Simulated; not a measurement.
## Polarisability and absorbance of two-dimensional BaSrP (model structure)

A sheet has no bulk dielectric constant, so the results for BaSrP (model structure) are given per area. The structure is a model built here, which may or may not match a known phase.

Method: DFT, PBE, plane-wave PAW, default files, scalar-relativistic, independent-particle optical response without local fields.

This is a report of a sequence of runs, with most program output left out.

**1. Set-up**

The cell holds 3 atoms: 1 Ba, 1 Sr and 1 P. Its edges and angles: a = 4.205 Å, b = 4.205 Å, c = 29.948 Å, α = 90.0°, β = 90.0°, γ = 60.0°. All N replaced by P in a single layer of BaSrN. Vacuum lies along c. The height across the vacuum is the one that the program set for its solve, not the one typed.

**2. Relaxation**

The structure was built or cut out here, so it is relaxed before any spectrum is computed.

This step: DFT, PBE, plane-wave PAW, default files, scalar-relativistic, relaxation.

Contents of input.yaml:

```yaml
crystal:
  lattice:
    - [4.20493414, 0.0, 0.0]
    - [2.10246707, 3.64157979, 0.0]
    - [0.0, 0.0, 18.87980289]
  atoms:
    - { symbol: Ba, position: [0.66666667, 0.66666667, 0.41859594] }
    - { symbol: Sr, position: [0.33333333, 0.33333333, 0.58140406] }
    - { symbol: P, position: [0.0, 0.0, 0.50451926] }
  periodic: [true, true, false]
kpoints:
  mp_grid: { grid: [7, 7, 1] }
scf:
  occupations: { method: fermi_dirac, width: 0.05 }
hamiltonian:
  xc: pbe
  pseudopotentials: { kind: paw }
output:
  forces: true
  stress: true
relax:
  f_tol: 0.02
  max_steps: 50
  cell: {}
```

Started as:

```
$ dft run input.yaml --threads 4 --pin off --max-ram 8192MiB --backend cpu --events-out ev --progress --plain --runs-dir out
```

The job ended after 11 s (4 threads of Intel Xeon Platinum 8488C (Sapphire Rapids), shared host; peak memory 0.85 GiB; 39 s of CPU time).

With the open boundary the program solves in a cell lengthened to 29.9 Å along the normal; volumes below are of that cell.

Relaxation path:

```
step  energy less that of the first step (eV)  largest force component (eV/Å)  volume (Å³)
   1                                   0.0000                          1.6012       458.58
   2                                  -0.3655                          0.0701       468.83
   3                                  -0.4812                          0.0211       497.21
   4                                  -0.5294                          0.0188       529.88
   5                                  -0.5299                          0.0128       533.53
  6*                                  -0.5317                          0.0130       533.53
```

Relaxation steps marked * repeat the geometry before them on a plane-wave basis chosen anew for their cell, so energy and pressure can jump there.

The run keeps the 6 symmetry operations that it works with, so distortions that break them were not tested.

```
cell as run  before  after  change
      a (Å)   4.205  4.536  +7.9 %
      b (Å)   4.205  4.536  +7.9 %
```

The atoms that moved most (Å, along periodic axes as changes of fractional coordinates times the final cell, across vacuum about the mean position):

```
atom     dx     dy      dz  length
 Ba1  0.000  0.000  -0.109   0.109
 Sr2  0.000  0.000   0.091   0.091
  P3  0.000  0.000   0.019   0.019
```

Final coordinates:

```cif
data_structure
_symmetry_space_group_name_H-M 'P 1'
_symmetry_Int_Tables_number 1
_cell_length_a 4.5356
_cell_length_b 4.5356
_cell_length_c 29.9476
_cell_angle_alpha 90.000
_cell_angle_beta 90.000
_cell_angle_gamma 60.000
_cell_volume 533.53
loop_
_atom_site_label
_atom_site_type_symbol
_atom_site_fract_x
_atom_site_fract_y
_atom_site_fract_z
_atom_site_occupancy
Ba1 Ba 0.66667 0.66667 0.26024 1
Sr2 Sr 0.33333 0.33333 0.36957 1
P3 P 0.00000 0.00000 0.31869 1
```

The relaxation ends with a largest force component of 0.013 eV/Å.

**3. Ground state and bands**

First the ground state: is it a metal or has it a gap?

This step: DFT, PBE, plane-wave PAW, default files, scalar-relativistic, ground state.

Contents of input.yaml:

```yaml
crystal:
  lattice:
    - [4.5355854118, 0.0, 0.0]
    - [2.2677927059, 3.9279321877, 0.0]
    - [0.0, 0.0, 29.947570429]
  atoms:
    - { symbol: Ba, position: [0.6666666667, 0.6666666667, 0.2602404852] }
    - { symbol: Sr, position: [0.3333333333, 0.3333333333, 0.3695658075] }
    - { symbol: P, position: [0.0, 0.0, 0.318685577] }
  periodic: [true, true, false]
kpoints:
  mp_grid: { grid: [7, 7, 1] }
  band_path:
    path:
      - [0.0, 0.0, 0.0]
      - [0.0, -0.5, 0.0]
      - [0.33333333, -0.33333333, 0.0]
      - [0.0, 0.0, 0.0]
    npoints: 20
scf:
  occupations: { method: fermi_dirac, width: 0.05 }
  n_extra_bands: 7
hamiltonian:
  xc: pbe
  pseudopotentials: { kind: paw }
output:
  forces: true
  stress: true
  populations: true
  write_bands: true
```

The job ended after 7.6 s (4 threads; peak memory 1 GiB).

This step gave:

| Quantity | Value |
| --- | --- |
| free energy | -10251.4878 eV |
| Fermi energy | -2.860 eV |
| electrons | 25 |
| symmetry operations | 6 |
| gap on the path | 0 eV |

There are states at the Fermi level within the smearing, so the occupations stay smeared and the carriers get a Drude term. The cell is left with forces up to 0.01 eV/Å after its relaxation.

Electronic bands along the path, in eV, zero at the Fermi level; # counts the bands kept:

```
  point     #1     #2     #3     #4     #5     #6    #7    #8
      Γ  -9.37  -3.15  -1.82  -1.82  -0.88  -0.07  1.30  1.67
halfway  -9.24  -2.74  -2.36  -1.79  -0.14   0.14  0.57  1.63
      M  -9.14  -2.93  -2.00  -1.79   0.00   0.75  0.84  1.56
halfway  -9.12  -2.76  -2.02  -1.97   0.29   0.76  0.87  1.73
      K  -9.10  -2.52  -2.30  -1.93   0.68   0.78  0.86  1.71
halfway  -9.21  -2.65  -2.37  -1.87   0.07   0.18  0.63  1.38
      Γ  -9.37  -3.15  -1.82  -1.82  -0.88  -0.07  1.30  1.67
```

**4. Spectrum**

The spectrum is a sum over vertical transitions between filled and empty bands at the fixed density, so many empty bands are needed.

This step: DFT, PBE, plane-wave PAW, default files, scalar-relativistic, independent-particle optical response without local fields.

input.yaml, the sections that differ from step 3:

```yaml
kpoints:
  mp_grid: { grid: [9, 9, 1] }
scf:
  occupations: { method: fermi_dirac, width: 0.05 }
output:
  optics:
    e_range: [0, 20]
    de: 0.05
    sigma: 0.1
    drude_damping: 0.1
    nscf_kmesh: { grid: [18, 18, 1] }
    bands: { spectra_wanted_up_to: 20 }
# crystal, hamiltonian: as in step 3
```

Run time: 3.7 min. Hardware: 4 threads; peak memory 3.4 GiB.

This step gave:

```
strongest absorbance peak                           : 6.431 eV
peak absorbance                                     : 11.68 %
bands summed                                        : 193
spectra valid up to                                 : 27.91 eV
program's estimate of the k-sum error in Im epsilon : 0.12 %
electrons in the f-sum                              : 23.60
```

The absorbance of the free sheet, E ∥ x or y has structure finer than the step of the table below, so its rows give means over 1 eV, whole bins alone (the curve runs from 0.3 to 20 eV). Peaks (eV: height): 2.5: 8.84, 3.4: 9.18, 4.0: 8.56, 5.6: 8.79, 6.5: 11.6, 14.7: 8.83, 18.8: 9.97.

Table of absorbance of the free sheet, E ∥ x or y by photon energy; means over each step:

```
photon energy (eV)  absorbance of the free sheet, E ∥ x or y (%)
                 1                                          1.08
                 2                                          3.97
                 3                                          7.49
                 4                                          6.85
                 5                                          5.98
                 6                                          8.46
                 7                                          5.53
                 8                                          3.28
                 9                                          2.11
                10                                          1.89
                11                                          1.93
                12                                          1.82
                13                                          1.74
                14                                          3.49
                15                                          5.12
                16                                          4.15
                17                                          5.84
                18                                          6.68
                19                                          7.36
```

The Im polarisability per area, E ∥ x or y has structure finer than the step of the table below, so its rows give means over 0.5 eV, whole bins alone (the curve runs from 0.3 to 20 eV). Peaks (eV: height): 2.50: 6.11, 3.40: 4.68, 5.60: 2.71, 6.45: 3.21, 14.70: 1.04.

Im polarisability per area, E ∥ x or y against photon energy; means over each step:

```
photon energy (eV)  Im polarisability per area, E ∥ x or y (Å)
               1.0                                        1.12
               1.5                                       0.594
               2.0                                        2.86
               2.5                                        5.36
               3.0                                        3.82
               3.5                                        4.03
               4.0                                        2.96
               4.5                                        2.39
               5.0                                        1.91
               5.5                                        2.14
               6.0                                        2.16
               6.5                                        2.48
               7.0                                        1.14
               7.5                                       0.845
               8.0                                       0.724
               8.5                                       0.482
               9.0                                       0.356
               9.5                                       0.355
              10.0                                       0.300
              10.5                                       0.264
              11.0                                       0.288
              11.5                                       0.254
              12.0                                       0.246
              12.5                                       0.239
              13.0                                       0.226
              13.5                                       0.152
              14.0                                       0.411
              14.5                                       0.809
              15.0                                       0.498
              15.5                                       0.440
              16.0                                       0.406
              16.5                                       0.477
              17.0                                       0.606
              17.5                                       0.539
              18.0                                       0.670
              18.5                                       0.663
              19.0                                       0.751
              19.5                                       0.353
```

Re polarisability per area, E ∥ x or y against photon energy:

```
photon energy (eV)  Re polarisability per area, E ∥ x or y (Å)
               0.5                                       -12.3
               1.0                                       -1.73
               1.5                                        2.50
               2.0                                        4.79
               2.5                                        1.95
               3.0                                       0.556
               3.5                                      -0.311
               4.0                                      -0.759
               4.5                                     -0.0744
               5.0                                      -0.697
               5.5                                       0.540
               6.0                                      -0.558
               6.5                                       -1.59
               7.0                                       -1.46
               7.5                                       -1.13
               8.0                                      -0.908
               8.5                                      -0.751
               9.0                                      -0.559
               9.5                                      -0.417
              10.0                                      -0.458
              10.5                                      -0.250
              11.0                                      -0.235
              11.5                                      -0.170
              12.0                                     -0.0876
              12.5                                     -0.0390
              13.0                                      0.0505
              13.5                                       0.131
              14.0                                       0.491
              14.5                                       0.322
              15.0                                      -0.336
              15.5                                       0.100
              16.0                                      0.0214
              16.5                                       0.248
              17.0                                      -0.106
              17.5                                      0.0770
              18.0                                      -0.162
              18.5                                     -0.0326
              19.0                                      -0.307
              19.5                                      -0.375
              20.0                                      -0.160
```

**5. Outcome**

| Item | Value |
| --- | --- |
| gap on the path | 0 eV |
| strongest absorbance peak | 6.43 eV |
| peak absorbance | 11.7 % |

What this shows: At this level (PBE, independent particles) the BaSrP sheet is metallic or nearly so and absorbs 7.4 % of green light at normal incidence. In the base run the highest peak of the absorbance, the carriers’ rise at the lowest energies apart, is 11.7 % of normally incident light, at 6.43 eV (E ∥ x, up to 20 eV). In the base run ε includes the program's bounded estimate of what the bands above those summed add. The carriers' damping of 0.1 eV is typed, not computed; it shapes the response at the lowest energies. Spin-orbit coupling is left out although heavy atoms are present. In the base run the cell is 29.9 Å high, and the in-plane polarisability is (ε − 1) times that height over 4π; a run in another cell uses its own height. The Fermi-Dirac width of 0.05 eV acts as an electron temperature of 580 K in the carriers' term.

[Logs are printed without paths, hosts, clocks, repeated set-up lines and the standing remarks that a program may print on its own settings, such as how far it seeks lower states.]

[Hosts, paths, dates, database ids (printed as entryN), source tags and the programs' standing remarks are cut or masked in the printed files.]
